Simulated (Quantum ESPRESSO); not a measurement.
# The valence band of KPF6 as photoemission sees it, part 8 of 14

Aim: the valence spectrum of KPF6 from He I to hard X-rays, and which orbitals make each feature.

Quantum ESPRESSO 7.5; DFT, LDA, plane waves, ultrasoft GBRV pseudopotentials, scalar-relativistic.

So far. Step 5 (The base run: bands): At this level the gap is 7.29 eV on the path. Step 6 (A coarser DOS mesh: self-consistent run): The run ends at a pressure of -2.11 GPa, with forces up to 0.058 eV/Å.

### 9. Another volume: self-consistent run

A changed volume shows how band widths and levels follow the bond length.

The cell differs from the one that the last finished run ended in (a 5.535 → 5.384 Å, b 5.535 → 5.384 Å, c 5.535 → 5.384 Å).

The input, scf.in:

```
&control
  calculation = 'scf'
  prefix = 'pes'
  outdir = './tmp'
  pseudo_dir = './pp'
  tprnfor = .true.
  tstress = .true.
/
&system
  ibrav = 0
  nat = 8
  ntyp = 3
  ecutwfc = 40.0
  ecutrho = 200.0
  occupations = 'smearing'
  nbnd = 48
  smearing = 'fd'
  degauss = 0.00147
/
&electrons
  conv_thr = 4.8e-08
  mixing_beta = 0.5
  electron_maxstep = 120
/
ATOMIC_SPECIES
K 39.0983 k_lda_v1.4.uspp.F.UPF
P 30.9738 p_lda_v1.5.uspp.F.UPF
F 18.9984 f_lda_v1.4.uspp.F.UPF
CELL_PARAMETERS angstrom
 2.502844912 1.445018184 4.542014924
 -2.502844912 1.445018184 4.542014924
 0.000000000 -2.890036368 4.542014924
ATOMIC_POSITIONS crystal
K 0.500000000 0.500000000 0.500000000
P 0.000000000 0.000000000 0.000000000
F 0.081337980 0.637054720 0.081337980
F 0.081337980 0.081337980 0.637054720
F 0.637054720 0.081337980 0.081337980
F 0.362945280 0.918662020 0.918662020
F 0.918662020 0.918662020 0.362945280
F 0.918662020 0.362945280 0.918662020
K_POINTS automatic
6 6 6 0 0 0
```

Command:

```bash
OMP_NUM_THREADS=1 mpirun -n 4 pw.x -nk 4 -in scf.in > scf.out
```

The log of the run:

```text
[banner, memory and clock lines left out]
Program PWSCF v.7.5 starts

          URL

     Message from routine setup:
     using ibrav=0 with symmetry is DISCOURAGED, use correct ibrav instead

     G-vector sticks info

     bravais-lattice index     =            0
     lattice parameter (alat)  =      10.1734  a.u.
     unit-cell volume          =     665.1256 (a.u.)^3
     number of atoms/cell      =            8
     number of atomic types    =            3
     number of electrons       =        56.00
     number of Kohn-Sham states=           48
     kinetic-energy cutoff     =      40.0000  Ry
     charge density cutoff     =     200.0000  Ry
     scf convergence threshold =      4.8E-08
     mixing beta               =       0.5000
     number of iterations used =            8  plain     mixing
     Exchange-correlation=  SLA  PZ   NOGX NOGC
                           (   1   1   0   0   0   0   0)

     celldm(1)=  10.173365  celldm(2)=   0.000000  celldm(3)=   0.000000
     celldm(4)=   0.000000  celldm(5)=   0.000000  celldm(6)=   0.000000

     crystal axes: (cart. coord. in units of alat)
               a(1) = (   0.464909   0.268415   0.843690 )
               a(2) = (  -0.464909   0.268415   0.843690 )
               a(3) = (   0.000000  -0.536831   0.843690 )

     reciprocal axes: (cart. coord. in units 2 pi/alat)
               b(1) = (  1.075479  0.620928  0.395090 )
               b(2) = ( -1.075479  0.620928  0.395090 )
               b(3) = ( -0.000000 -1.241856  0.395090 )

     PseudoPot. # 1 for K  read from file:
     ./pp/k_lda_v1.4.uspp.F.UPF
     Pseudo is Ultrasoft + core correction, Zval =  9.0
     Generated by new atomic code, or converted to UPF format
     Using radial grid of  841 points,  6 beta functions with:
                l(1) =   0
                l(2) =   0
                l(3) =   1
                l(4) =   1
                l(5) =   2
                l(6) =   2
     Q(r) pseudized with  6 coefficients,  rinner =    1.500   1.500   1.500
                                                       1.500   1.500

     PseudoPot. # 2 for P  read from file:
     ./pp/p_lda_v1.5.uspp.F.UPF
     Pseudo is Ultrasoft + core correction, Zval =  5.0
     Generated by new atomic code, or converted to UPF format
     Using radial grid of  903 points,  6 beta functions with:
                l(1) =   0
                l(2) =   0
                l(3) =   1
                l(4) =   1
                l(5) =   2
                l(6) =   2
     Q(r) pseudized with  8 coefficients,  rinner =    1.300   1.300   1.300
                                                       1.300   1.300

     PseudoPot. # 3 for F  read from file:
     ./pp/f_lda_v1.4.uspp.F.UPF
     Pseudo is Ultrasoft, Zval =  7.0
     Generated by new atomic code, or converted to UPF format
     Using radial grid of  799 points,  4 beta functions with:
                l(1) =   0
                l(2) =   0
                l(3) =   1
                l(4) =   1
     Q(r) pseudized with  8 coefficients,  rinner =    0.950   0.950   0.950

     atomic species   valence    mass     pseudopotential
     K                 9.00    39.09830     K ( 1.00)
     P                 5.00    30.97380     P ( 1.00)
     F                 7.00    18.99840     F ( 1.00)

     12 Sym. Ops., with inversion, found

   Cartesian axes

     site n.     atom                  positions (alat units)
         1        K      tau(   1) = (   0.0000000   0.0000000   1.2655347  )
         2        P      tau(   2) = (   0.0000000   0.0000000   0.0000000  )
         3        F      tau(   3) = (  -0.2583579   0.1491630   0.6747246  )
         4        F      tau(   4) = (  -0.0000000  -0.2983260   0.6747246  )
         5        F      tau(   5) = (   0.2583579   0.1491630   0.6747246  )
         6        F      tau(   6) = (  -0.2583579  -0.1491630   1.8563448  )
         7        F      tau(   7) = (  -0.0000000   0.2983260   1.8563448  )
         8        F      tau(   8) = (   0.2583579  -0.1491630   1.8563448  )

     number of k points=    32  Fermi-Dirac smearing, width (Ry)=  0.0015
                       cart. coord. in units 2pi/alat
        k(    1) = (   0.0000000   0.0000000   0.0000000), wk =   0.0092593
        k(    2) = (  -0.0000000  -0.2069760   0.0658483), wk =   0.0555556
        k(    3) = (  -0.0000000  -0.4139519   0.1316966), wk =   0.0555556
        k(    4) = (   0.0000000   0.6209279  -0.1975450), wk =   0.0277778
        k(    5) = (  -0.1792464  -0.1034880   0.1316966), wk =   0.0555556
        k(    6) = (  -0.1792464  -0.3104640   0.1975450), wk =   0.1111111
        k(    7) = (  -0.1792464   0.7244159  -0.1316966), wk =   0.1111111
        k(    8) = (  -0.1792464   0.5174399  -0.0658483), wk =   0.1111111
        k(    9) = (  -0.1792464   0.3104640   0.0000000), wk =   0.0555556
        k(   10) = (  -0.3584929  -0.2069760   0.2633933), wk =   0.0555556
        k(   11) = (  -0.3584929   0.8279039  -0.0658483), wk =   0.1111111
        k(   12) = (  -0.3584929   0.6209279  -0.0000000), wk =   0.0555556
        k(   13) = (   0.5377393   0.3104640  -0.3950899), wk =   0.0277778
        k(   14) = (   0.0000000  -0.0000000   0.1975450), wk =   0.0185185
        k(   15) = (   0.0000000  -0.2069760   0.2633933), wk =   0.0555556
        k(   16) = (   0.0000000   0.8279039  -0.0658483), wk =   0.0555556
[...]
k(   25) = (   0.7169858  -0.0000000  -0.1975450), wk =   0.0555556
        k(   26) = (   0.5377393   0.3104640  -0.1975450), wk =   0.0555556
        k(   27) = (   0.0000000  -0.0000000   0.3950899), wk =   0.0185185
        k(   28) = (   0.0000000   1.0348799   0.0658483), wk =   0.0555556
        k(   29) = (   0.0000000   0.8279039   0.1316966), wk =   0.0555556
        k(   30) = (   0.8962322   0.5174399  -0.2633933), wk =   0.0555556
        k(   31) = (   0.8962322   0.3104640  -0.1975450), wk =   0.0555556
        k(   32) = (   0.0000000   0.0000000  -0.5926349), wk =   0.0092593

     Dense  grid:    31731 G-vectors     FFT dimensions: (  45,  45,  45)

     Smooth grid:    22649 G-vectors     FFT dimensions: (  45,  45,  45)

     Initial potential from superposition of free atoms

     starting charge      55.4971, renormalised to      56.0000
     Starting wfcs are   36 randomized atomic wfcs +   12 random wfcs

     per-process dynamical memory:    52.3 Mb

     Self-consistent Calculation

     iteration #  1     ecut=    40.00 Ry     beta= 0.50
     Davidson diagonalization with overlap
     ethr =  1.00E-02,  avg # of iterations =  6.6

     Threshold (ethr) on eigenvalues was too large:
     Diagonalizing with lowered threshold

     Davidson diagonalization with overlap
     ethr =  8.89E-04,  avg # of iterations =  1.0

     total energy              =    -364.40967160 Ry
     estimated scf accuracy    <       0.49578584 Ry

     iteration #  2     ecut=    40.00 Ry     beta= 0.50
     Davidson diagonalization with overlap
     ethr =  8.85E-04,  avg # of iterations =  2.4

     total energy              =    -364.53971111 Ry
     estimated scf accuracy    <       0.05284315 Ry

     iteration #  3     ecut=    40.00 Ry     beta= 0.50
     Davidson diagonalization with overlap
     ethr =  9.44E-05,  avg # of iterations =  3.9

     total energy              =    -364.54648240 Ry
     estimated scf accuracy    <       0.00477673 Ry

     iteration #  4     ecut=    40.00 Ry     beta= 0.50
     Davidson diagonalization with overlap
     ethr =  8.53E-06,  avg # of iterations =  5.6

     total energy              =    -364.54689180 Ry
     estimated scf accuracy    <       0.00012916 Ry

     iteration #  5     ecut=    40.00 Ry     beta= 0.50
     Davidson diagonalization with overlap
     ethr =  2.31E-07,  avg # of iterations =  5.1

     total energy              =    -364.54693668 Ry
     estimated scf accuracy    <       0.00000226 Ry

     iteration #  6     ecut=    40.00 Ry     beta= 0.50
     Davidson diagonalization with overlap
     ethr =  4.04E-09,  avg # of iterations =  3.4

     total energy              =    -364.54693754 Ry
     estimated scf accuracy    <       0.00000032 Ry

     iteration #  7     ecut=    40.00 Ry     beta= 0.50
     Davidson diagonalization with overlap
     ethr =  5.80E-10,  avg # of iterations =  2.2

     End of self-consistent calculation

          k = 0.0000 0.0000 0.0000 (  2861 PWs)   bands (ev):

   -24.0607 -23.0994 -20.5891 -20.4839 -20.4839 -19.4559 -19.4559  -7.7570
    -7.7570  -7.7178  -7.4748  -4.8182  -4.2577  -4.2577  -3.1219  -2.9941
    -2.9941  -1.8378  -1.8378  -0.3175  -0.3175  -0.1231  -0.0546   0.0521
     0.0521   0.8708   0.8708   0.9863   9.0234  11.7430  13.2728  13.2728
    13.7603  13.9893  13.9893  14.4303  14.9721  16.1415  16.1415  17.0899
    18.1401  18.1401  18.4560  19.3855  19.5446  19.5446  19.8732  19.8732

          k =-0.0000-0.2070 0.0658 (  2848 PWs)   bands (ev):

   -24.0481 -23.0966 -20.5795 -20.5202 -20.4872 -19.4646 -19.4544  -7.8371
    -7.7538  -7.7367  -7.2633  -4.7117  -4.3602  -4.2358  -3.0459  -2.9199
    -2.8947  -1.8843  -1.8294  -0.4282  -0.3134  -0.2262  -0.1409  -0.0992
     0.0290   0.8181   0.8477   0.9365   9.4272  11.8537  12.9754  13.3656
    13.6918  13.7851  13.9119  14.6965  15.2902  16.0329  16.2682  17.1542
    17.4872  17.9156  18.6928  19.2814  19.4742  19.6870  20.0360  20.0963

          k =-0.0000-0.4140 0.1317 (  2854 PWs)   bands (ev):

   -24.0226 -23.0904 -20.5943 -20.5582 -20.4938 -19.4835 -19.4514  -7.8912
    -7.7695  -7.7469  -6.9267  -4.6517  -4.3904  -4.1902  -2.9652  -2.6793
    -2.6691  -1.9926  -1.7907  -0.7957  -0.5355  -0.4832  -0.2709  -0.1581
     0.0304   0.7057   0.7435   0.9140  10.4378  12.0364  12.5804  13.4191
[...]
k = 0.0000 0.6209-0.1975 (  2834 PWs)   bands (ev):

[...]
k =-0.1792-0.1035 0.1317 (  2838 PWs)   bands (ev):

[...]
k =-0.1792-0.3105 0.1975 (  2847 PWs)   bands (ev):

[...]
k =-0.1792 0.7244-0.1317 (  2841 PWs)   bands (ev):

[...]
k =-0.1792 0.5174-0.0658 (  2846 PWs)   bands (ev):

[...]
k =-0.1792 0.3105 0.0000 (  2821 PWs)   bands (ev):

[...]
k =-0.3585-0.2070 0.2634 (  2846 PWs)   bands (ev):

[...]
k =-0.3585 0.8279-0.0658 (  2835 PWs)   bands (ev):

[...]
k =-0.3585 0.6209-0.0000 (  2850 PWs)   bands (ev):

[...]
k = 0.5377 0.3105-0.3951 (  2812 PWs)   bands (ev):

[...]
k = 0.0000-0.0000 0.1975 (  2873 PWs)   bands (ev):

[...]
k = 0.0000-0.2070 0.2634 (  2850 PWs)   bands (ev):

[...]
k = 0.0000 0.8279-0.0658 (  2839 PWs)   bands (ev):

[...]
k = 0.0000 0.6209-0.0000 (  2819 PWs)   bands (ev):

[...]
k = 0.0000 0.4140 0.0658 (  2849 PWs)   bands (ev):

[...]
k =-0.1792-0.1035 0.3292 (  2853 PWs)   bands (ev):

[...]
k =-0.1792 0.9314 0.0000 (  2845 PWs)   bands (ev):

[...]
k =-0.1792 0.7244 0.0658 (  2828 PWs)   bands (ev):

[...]
k =-0.1792 0.5174 0.1317 (  2842 PWs)   bands (ev):

[...]
k = 0.7170 0.4140-0.3292 (  2835 PWs)   bands (ev):

[...]
k = 0.7170 0.2070-0.2634 (  2828 PWs)   bands (ev):

[...]
k = 0.7170-0.0000-0.1975 (  2842 PWs)   bands (ev):

[...]
k = 0.5377 0.3105-0.1975 (  2831 PWs)   bands (ev):

[...]
k = 0.0000-0.0000 0.3951 (  2873 PWs)   bands (ev):

[...]
k = 0.0000 1.0349 0.0658 (  2860 PWs)   bands (ev):

[...]
k = 0.0000 0.8279 0.1317 (  2828 PWs)   bands (ev):

[...]
k = 0.8962 0.5174-0.2634 (  2863 PWs)   bands (ev):

[...]
k = 0.8962 0.3105-0.1975 (  2842 PWs)   bands (ev):

[...]
12.9733  13.5518  13.8492  14.0598  14.9794  15.9990  16.5954  17.4370
    17.5634  17.7818  18.2205  19.1002  19.6229  19.6871  19.8093  20.2547

          k = 0.0000 0.0000-0.5926 (  2850 PWs)   bands (ev):

   -24.0180 -23.1087 -20.6688 -20.5476 -20.5476 -19.3716 -19.3716  -7.8720
    -7.7774  -7.7774  -6.9996  -4.7947  -4.6307  -4.6307  -2.8356  -2.8356
    -2.7869  -1.4242  -1.4242  -1.0831  -0.5837  -0.5837  -0.0546   0.0301
     0.0301   0.9046   1.0952   1.0952  11.1078  11.6893  12.0363  12.5880
    13.0017  13.0017  14.0744  14.0744  15.9168  16.8591  16.8591  16.8838
    17.1423  17.1423  18.8187  18.8187  19.1891  19.4471  19.6940  19.6940

     the Fermi energy is     4.5183 ev

!    total energy              =    -364.54693758 Ry
     estimated scf accuracy    <       0.00000002 Ry
     smearing contrib. (-TS)   =       0.00000000 Ry
     internal energy E=F+TS    =    -364.54693758 Ry

     The total energy is F=E-TS. E is the sum of the following terms:
     one-electron contribution =    -192.05593099 Ry
     hartree contribution      =     125.62447760 Ry
     xc contribution           =     -70.57141053 Ry
     ewald contribution        =    -227.54407365 Ry

     convergence has been achieved in   7 iterations

     Forces acting on atoms (cartesian axes, Ry/au):

     atom    1 type  1   force =     0.00000000   -0.00000000    0.00000000
     atom    2 type  2   force =     0.00000000    0.00000000   -0.00000000
     atom    3 type  3   force =     0.04965452   -0.02866805   -0.04011666
     atom    4 type  3   force =     0.00000000    0.05733610   -0.04011666
     atom    5 type  3   force =    -0.04965452   -0.02866805   -0.04011666
     atom    6 type  3   force =     0.04965452    0.02866805    0.04011666
     atom    7 type  3   force =    -0.00000000   -0.05733610    0.04011666
     atom    8 type  3   force =    -0.04965452    0.02866805    0.04011666

     Total force =     0.171408     Total SCF correction =     0.000830

     Computing stress (Cartesian axis) and pressure

          total   stress  (Ry/bohr**3)                   (kbar)     P=       79.22
   0.00053293   0.00000000   0.00000000           78.40        0.00        0.00
  -0.00000000   0.00053293   0.00000000           -0.00       78.40        0.00
   0.00000000   0.00000000   0.00054974            0.00        0.00       80.87

     XML data file, charge density, pseudopotentials, collected wavefunctions

                                        0.00s GPU  (     330 calls)
```

Elapsed: 21 s, on 4 MPI ranks of Intel Xeon Platinum 8375C at 2.90GHz (Ice Lake), shared host; 83 s of CPU time.

Numbers from this step:

* free energy: -4959.9138 eV
* Fermi energy: 4.518 eV
* pressure: 7.922 GPa
* gap on the k-mesh: 7.928 eV

The run ends at a pressure of 7.92 GPa, with forces up to 1.8 eV/Å.

(Continued in part 9 of 14.)

[Logs are printed without paths, hosts, clocks, repeated set-up lines and the standing remarks that a program may print on its own settings, such as how far it seeks lower states.]

[Hosts, paths, dates, database ids (printed as entryN), source tags and the programs' standing remarks are cut or masked in the printed files.]

[Maps of the electrostatic potential energy from the unnamed code leave out the sawtooth potential of an applied field or a dipole correction, so their vacuum need not be flat; work functions include it.]

[Peak lists hold at most the 14 tallest peaks of each spectrum; further lines can be left out.]
